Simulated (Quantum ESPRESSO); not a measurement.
# Collinear magnetic orders of Mn3ZnC with Quantum ESPRESSO

Wanted: the moments of Mn3ZnC and the energy of each order that was tried.

Main program and level: Quantum ESPRESSO 7.5; PBEsol; plane waves with GBRV 1.5 PBEsol potentials, no spin-orbit coupling.

## 1. The structure

The structure is cubic, space group Pm-3m (No. 221). The conventional cell has a = 3.876 Å, b = 3.876 Å, c = 3.876 Å, α = 90.00°, β = 90.00°, γ = 90.00°. Mn has 2 C at 1.94 Å and 8 Mn at 2.74 Å and 4 Zn at 2.74 Å nearest. Nearest to Zn lie 12 Mn at 2.74 Å. Nearest to C lie 6 Mn at 1.94 Å. Farther neighbours are not listed.

The cell comes from Materials Project 2023-11-01, a database of computed structures, and need not be the stable phase.

## 2. Run 1, typed as ferro +++

The signs are those of the starting moments on the seeded atoms, the atoms that are given a moment.

Input file pw.in:

```
&CONTROL
  calculation = 'scf'
  prefix = 'pwscf'
  outdir = './tmp'
  pseudo_dir = './pseudo'
  disk_io = 'nowf'
/
&SYSTEM
  ibrav = 0
  nat = 5
  ntyp = 3
  ecutwfc = 40
  ecutrho = 280
  nbnd = 50
  occupations = 'smearing'
  smearing = 'fd'
  degauss = 0.00734986
  nspin = 2
  starting_magnetization(1) = 0.2333
  starting_magnetization(2) = 0
  starting_magnetization(3) = 0
/
&ELECTRONS
  conv_thr = 1d-08
  electron_maxstep = 150
  mixing_beta = 0.3
/
ATOMIC_SPECIES
Mn     54.9380 mn_pbesol_v1.5.uspp.F.UPF
Zn     65.3800 zn_pbesol_v1.uspp.F.UPF
C      12.0110 c_pbesol_v1.2.uspp.F.UPF
CELL_PARAMETERS angstrom
   3.8755370000    0.0000000000    0.0000000000
   0.0000000000    3.8755370000    0.0000000000
   0.0000000000    0.0000000000    3.8755370000
ATOMIC_POSITIONS crystal
Mn      0.0000000000    0.5000000000    0.5000000000
Mn      0.5000000000    0.5000000000    0.0000000000
Mn      0.5000000000    0.0000000000    0.5000000000
Zn      0.0000000000    0.0000000000    0.0000000000
C       0.5000000000    0.5000000000    0.5000000000
K_POINTS automatic
8 8 8 0 0 0
```

Launch:

```
$ OMP_NUM_THREADS=1 mpirun -n 4 pw.x -nk 4 -in pw.in > pw.out
```

The program printed:

```text
Program PWSCF v.7.5 starts

     Message from routine setup:
     using ibrav=0 with symmetry is DISCOURAGED, use correct ibrav instead

     K-points division:     npool     =       4
     Subspace diagonalization in iterative solution of the eigenvalue problem:

     G-vector sticks info
     --------------------
     sticks:   dense  smooth     PW     G-vecs:    dense   smooth      PW
     Sum        1201     673    213                31103    13397    2325

     Using Slab Decomposition

     bravais-lattice index     =            0
     lattice parameter (alat)  =       7.3237  a.u.
     unit-cell volume          =     392.8188 (a.u.)^3
     number of atoms/cell      =            5
     number of atomic types    =            3
     number of electrons       =        69.00
     number of Kohn-Sham states=           50
     kinetic-energy cutoff     =      40.0000  Ry
     charge density cutoff     =     280.0000  Ry
     scf convergence threshold =      1.0E-08
     mixing beta               =       0.3000
     number of iterations used =            8  plain     mixing
     Exchange-correlation= SLA  PW   PSX  PSC
                           (   1   4  10   8   0   0   0)

     celldm(1)=   7.323704  celldm(2)=   0.000000  celldm(3)=   0.000000
     celldm(4)=   0.000000  celldm(5)=   0.000000  celldm(6)=   0.000000

     crystal axes: (cart. coord. in units of alat)
               a(1) = (   1.000000   0.000000   0.000000 )
               a(2) = (   0.000000   1.000000   0.000000 )
               a(3) = (   0.000000   0.000000   1.000000 )

     reciprocal axes: (cart. coord. in units 2 pi/alat)
               b(1) = (  1.000000  0.000000  0.000000 )
               b(2) = (  0.000000  1.000000  0.000000 )
               b(3) = (  0.000000  0.000000  1.000000 )

     PseudoPot. # 1 for Mn read from file:
     mn_pbesol_v1.5.uspp.F.UPF
     Pseudo is Ultrasoft + core correction, Zval = 15.0
     Generated by new atomic code, or converted to UPF format
     Using radial grid of  859 points,  6 beta functions with:
                l(1) =   0
                l(2) =   0
                l(3) =   1
                l(4) =   1
                l(5) =   2
                l(6) =   2
     Q(r) pseudized with  8 coefficients,  rinner =    0.950   0.950   0.950
                                                       0.950   0.950

     PseudoPot. # 2 for Zn read from file:
     zn_pbesol_v1.uspp.F.UPF
     Pseudo is Ultrasoft, Zval = 20.0
     Generated by new atomic code, or converted to UPF format
     Using radial grid of  943 points,  6 beta functions with:
                l(1) =   0
                l(2) =   0
                l(3) =   1
                l(4) =   1
                l(5) =   2
                l(6) =   2
     Q(r) pseudized with  8 coefficients,  rinner =    1.100   1.100   1.100
                                                       1.100   1.100

     PseudoPot. # 3 for C  read from file:
     c_pbesol_v1.2.uspp.F.UPF
     Pseudo is Ultrasoft + core correction, Zval =  4.0
     Generated by new atomic code, or converted to UPF format
     Using radial grid of  721 points,  4 beta functions with:
                l(1) =   0
                l(2) =   0
                l(3) =   1
                l(4) =   1
     Q(r) pseudized with  8 coefficients,  rinner =    1.100   1.100   1.100

     atomic species   valence    mass     pseudopotential
     Mn               15.00    54.93800     Mn( 1.00)
     Zn               20.00    65.38000     Zn( 1.00)
     C                 4.00    12.01100     C ( 1.00)

     Starting magnetic structure
     atomic species   magnetization
     Mn              0.233
     Zn              0.000
     C               0.000

     48 Sym. Ops., with inversion, found

   Cartesian axes

     site n.     atom                  positions (alat units)
         1        Mn     tau(   1) = (   0.0000000   0.5000000   0.5000000  )
         2        Mn     tau(   2) = (   0.5000000   0.5000000   0.0000000  )
         3        Mn     tau(   3) = (   0.5000000   0.0000000   0.5000000  )
         4        Zn     tau(   4) = (   0.0000000   0.0000000   0.0000000  )
         5        C      tau(   5) = (   0.5000000   0.5000000   0.5000000  )

     number of k points=    35  Fermi-Dirac smearing, width (Ry)=  0.0073
                       cart. coord. in units 2pi/alat
        k(    1) = (   0.0000000   0.0000000   0.0000000), wk =   0.0019531
        k(    2) = (   0.0000000   0.0000000   0.1250000), wk =   0.0117188
        k(    3) = (   0.0000000   0.0000000   0.2500000), wk =   0.0117188
        k(    4) = (   0.0000000   0.0000000   0.3750000), wk =   0.0117188
        k(    5) = (   0.0000000   0.0000000  -0.5000000), wk =   0.0058594
        [... 30 further k-points ...]

     Dense  grid:    31103 G-vectors     FFT dimensions: (  40,  40,  40)

     Smooth grid:    13397 G-vectors     FFT dimensions: (  30,  30,  30)

     Check: negative core charge=   -0.000057
     Generating pointlists ...
     new r_m :   0.2063 (alat units)  1.5105 (a.u.) for type    1
     new r_m :   0.2917 (alat units)  2.1362 (a.u.) for type    2
     new r_m :   0.2063 (alat units)  1.5105 (a.u.) for type    3

     Initial potential from superposition of free atoms

     starting charge      67.4996, renormalised to      69.0000
     Starting wfcs are   56 randomized atomic wfcs

     Self-consistent Calculation

     iteration #  1     ecut=    40.00 Ry     beta= 0.30
     Davidson diagonalization with overlap
     ethr =  1.00E-02,  avg # of iterations =  2.8

     total energy              =   -1095.17991547 Ry
     estimated scf accuracy    <      25.89452546 Ry

     total magnetization       =     7.31 Bohr mag/cell
     absolute magnetization    =     7.57 Bohr mag/cell

     iteration #  2     ecut=    40.00 Ry     beta= 0.30
     Davidson diagonalization with overlap
     ethr =  1.00E-02,  avg # of iterations =  2.4

     total energy              =   -1105.51325490 Ry
     estimated scf accuracy    <      13.89272277 Ry

     total magnetization       =     6.00 Bohr mag/cell
     absolute magnetization    =     6.35 Bohr mag/cell

     iteration #  3     ecut=    40.00 Ry     beta= 0.30
     Davidson diagonalization with overlap
     ethr =  1.00E-02,  avg # of iterations =  2.0

     total energy              =   -1106.06427232 Ry
     estimated scf accuracy    <       2.27311058 Ry

     total magnetization       =     7.49 Bohr mag/cell
     absolute magnetization    =     8.19 Bohr mag/cell

     [... further iterations left out ...]

     iteration # 13     ecut=    40.00 Ry     beta= 0.30
     Davidson diagonalization with overlap
     ethr =  5.89E-09,  avg # of iterations =  2.0

     total energy              =   -1105.96518038 Ry
     estimated scf accuracy    <       0.00000553 Ry

     total magnetization       =     6.88 Bohr mag/cell
     absolute magnetization    =     7.63 Bohr mag/cell

     iteration # 14     ecut=    40.00 Ry     beta= 0.30
     Davidson diagonalization with overlap
     ethr =  5.89E-09,  avg # of iterations =  2.0

     total energy              =   -1105.96518251 Ry
     estimated scf accuracy    <       0.00000056 Ry

     total magnetization       =     6.87 Bohr mag/cell
     absolute magnetization    =     7.62 Bohr mag/cell

     iteration # 15     ecut=    40.00 Ry     beta= 0.30
     Davidson diagonalization with overlap
     ethr =  8.15E-10,  avg # of iterations =  2.0

     total energy              =   -1105.96518266 Ry
     estimated scf accuracy    <       0.00000002 Ry

     total magnetization       =     6.87 Bohr mag/cell
     absolute magnetization    =     7.62 Bohr mag/cell

     iteration # 16     ecut=    40.00 Ry     beta= 0.30
     Davidson diagonalization with overlap
     ethr =  2.52E-11,  avg # of iterations =  1.8

     Magnetic moment per site  (integrated on atomic sphere of radius R)
     atom   1 (R=0.206)  charge= 11.9730  magn=  2.0677
     atom   2 (R=0.206)  charge= 11.9730  magn=  2.0677
     atom   3 (R=0.206)  charge= 11.9730  magn=  2.0677
     atom   4 (R=0.292)  charge= 18.9113  magn= -0.0725
     atom   5 (R=0.206)  charge=  3.0507  magn= -0.1717

     End of self-consistent calculation

     [... lines left out ...]
     the Fermi energy is    15.6236 ev

!    total energy              =   -1105.96518268 Ry
     estimated scf accuracy    <          2.2E-09 Ry
     smearing contrib. (-TS)   =      -0.00841656 Ry
     internal energy E=F+TS    =   -1105.95676612 Ry

     The total energy is F=E-TS. E is the sum of the following terms:
     one-electron contribution =    -639.77931317 Ry
     hartree contribution      =     353.60052241 Ry
     xc contribution           =    -124.32658953 Ry
     ewald contribution        =    -695.45138583 Ry

     total magnetization       =     6.87 Bohr mag/cell
     absolute magnetization    =     7.62 Bohr mag/cell

     convergence has been achieved in  16 iterations

=------------------------------------------------------------------------------=
   JOB DONE.
=------------------------------------------------------------------------------=
```

Run time: 28 s. Hardware: 4 MPI ranks of Intel Xeon Platinum 8488C (Sapphire Rapids), shared host; peak memory 0.48 GiB; 1.9 min of CPU time.

Spin moment in the atom's sphere by atom:

```
atom  spin moment in the atom's sphere (μB)
 Mn1                                   2.07
 Mn2                                   2.07
 Mn3                                   2.07
 Zn4                                  -0.07
  C5                                  -0.17
```

Read from the output:

| Property | Result |
| --- | --- |
| smearing term TS | 0.1145 eV |
| magnetization | 6.872 μB |
| absolute magnetization | 7.622 μB |
| final state | ferromagnetic |

Spin density in the ac plane at fractional y = 0.500, with atoms of Mn and C within 0.2 Å of it.

Ten even steps from '_' (-0.1 e/Å³) to '@' (3.6 e/Å³), each cell a mean:
```
__________::**##++..________
__________..::--::__________
____________________________
____________________________
::..______________________..
##==..__________________::++
@@**::__________________--##
%%==..__________________::**
--::____________________..::
..__________________________
____________________________
____________..::..__________
__________::==**==..________
________..--%%@@##::________
```
Columns run along a (3.9 Å), rows up along c (3.9 Å). Atoms in or near the plane, at fractional coordinates: Mn at (0.00, 0.50), Mn at (0.50, 0.00), C at (0.50, 0.50).

Valence density in the ac plane at fractional y = 0.500, with atoms of Mn and C within 0.2 Å of it. It is the smooth field of the valence electrons, not physical close to the nuclei.

Values in e/Å³, 14 rows by 14 columns, each cell a mean:
```
 0  0  0  0  1  6 15 16 13  3  1  0  0  0
 0  0  0  0  1  2  6  8  5  1  0  0  0  0
 0  0  0  0  0  1  1  1  1  1  0  0  0  0
 1  1  0  0  0  1  1  1  1  0  0  0  0  1
 4  3  1  0  1  1  1  1  1  1  0  1  1  3
15 10  3  1  1  1  2  2  2  1  1  1  5 13
11 15  4  1  1  1  1  1  2  1  1  1  8 16
17 13  3  1  1  1  2  1  2  1  1  1  6 15
 8  5  1  1  1  1  1  1  1  1  1  1  2  6
 1  1  0  0  0  1  1  1  1  1  0  0  1  1
 0  0  0  0  0  1  1  1  1  0  0  0  0  0
 0  0  0  0  0  1  3  4  3  1  0  0  0  0
 0  0  0  0  1  5 13 15 10  3  1  0  0  0
 0  0  0  0  1  8 17 11 15  4  1  0  0  0
```
Columns run along a (3.9 Å), rows up along c (3.9 Å). Atoms in or near the plane, at fractional coordinates: Mn at (0.00, 0.50), Mn at (0.50, 0.00), C at (0.50, 0.50).

(Continued in part 2 of 2.)

[Logs and program files are shortened in this print: banners, set-up blocks, solver, clock and traceback lines can be left out without a mark of their own.]

[Logs are printed without paths, hosts, clocks, repeated set-up lines and the standing remarks that a program may print on its own settings, such as how far it seeks lower states.]

[Hosts, paths, dates, database ids (printed as entryN), source tags and the programs' standing remarks are cut or masked in the printed files.]

[Where a cell is said to come from a database of computed structures, the database is the Materials Project.]
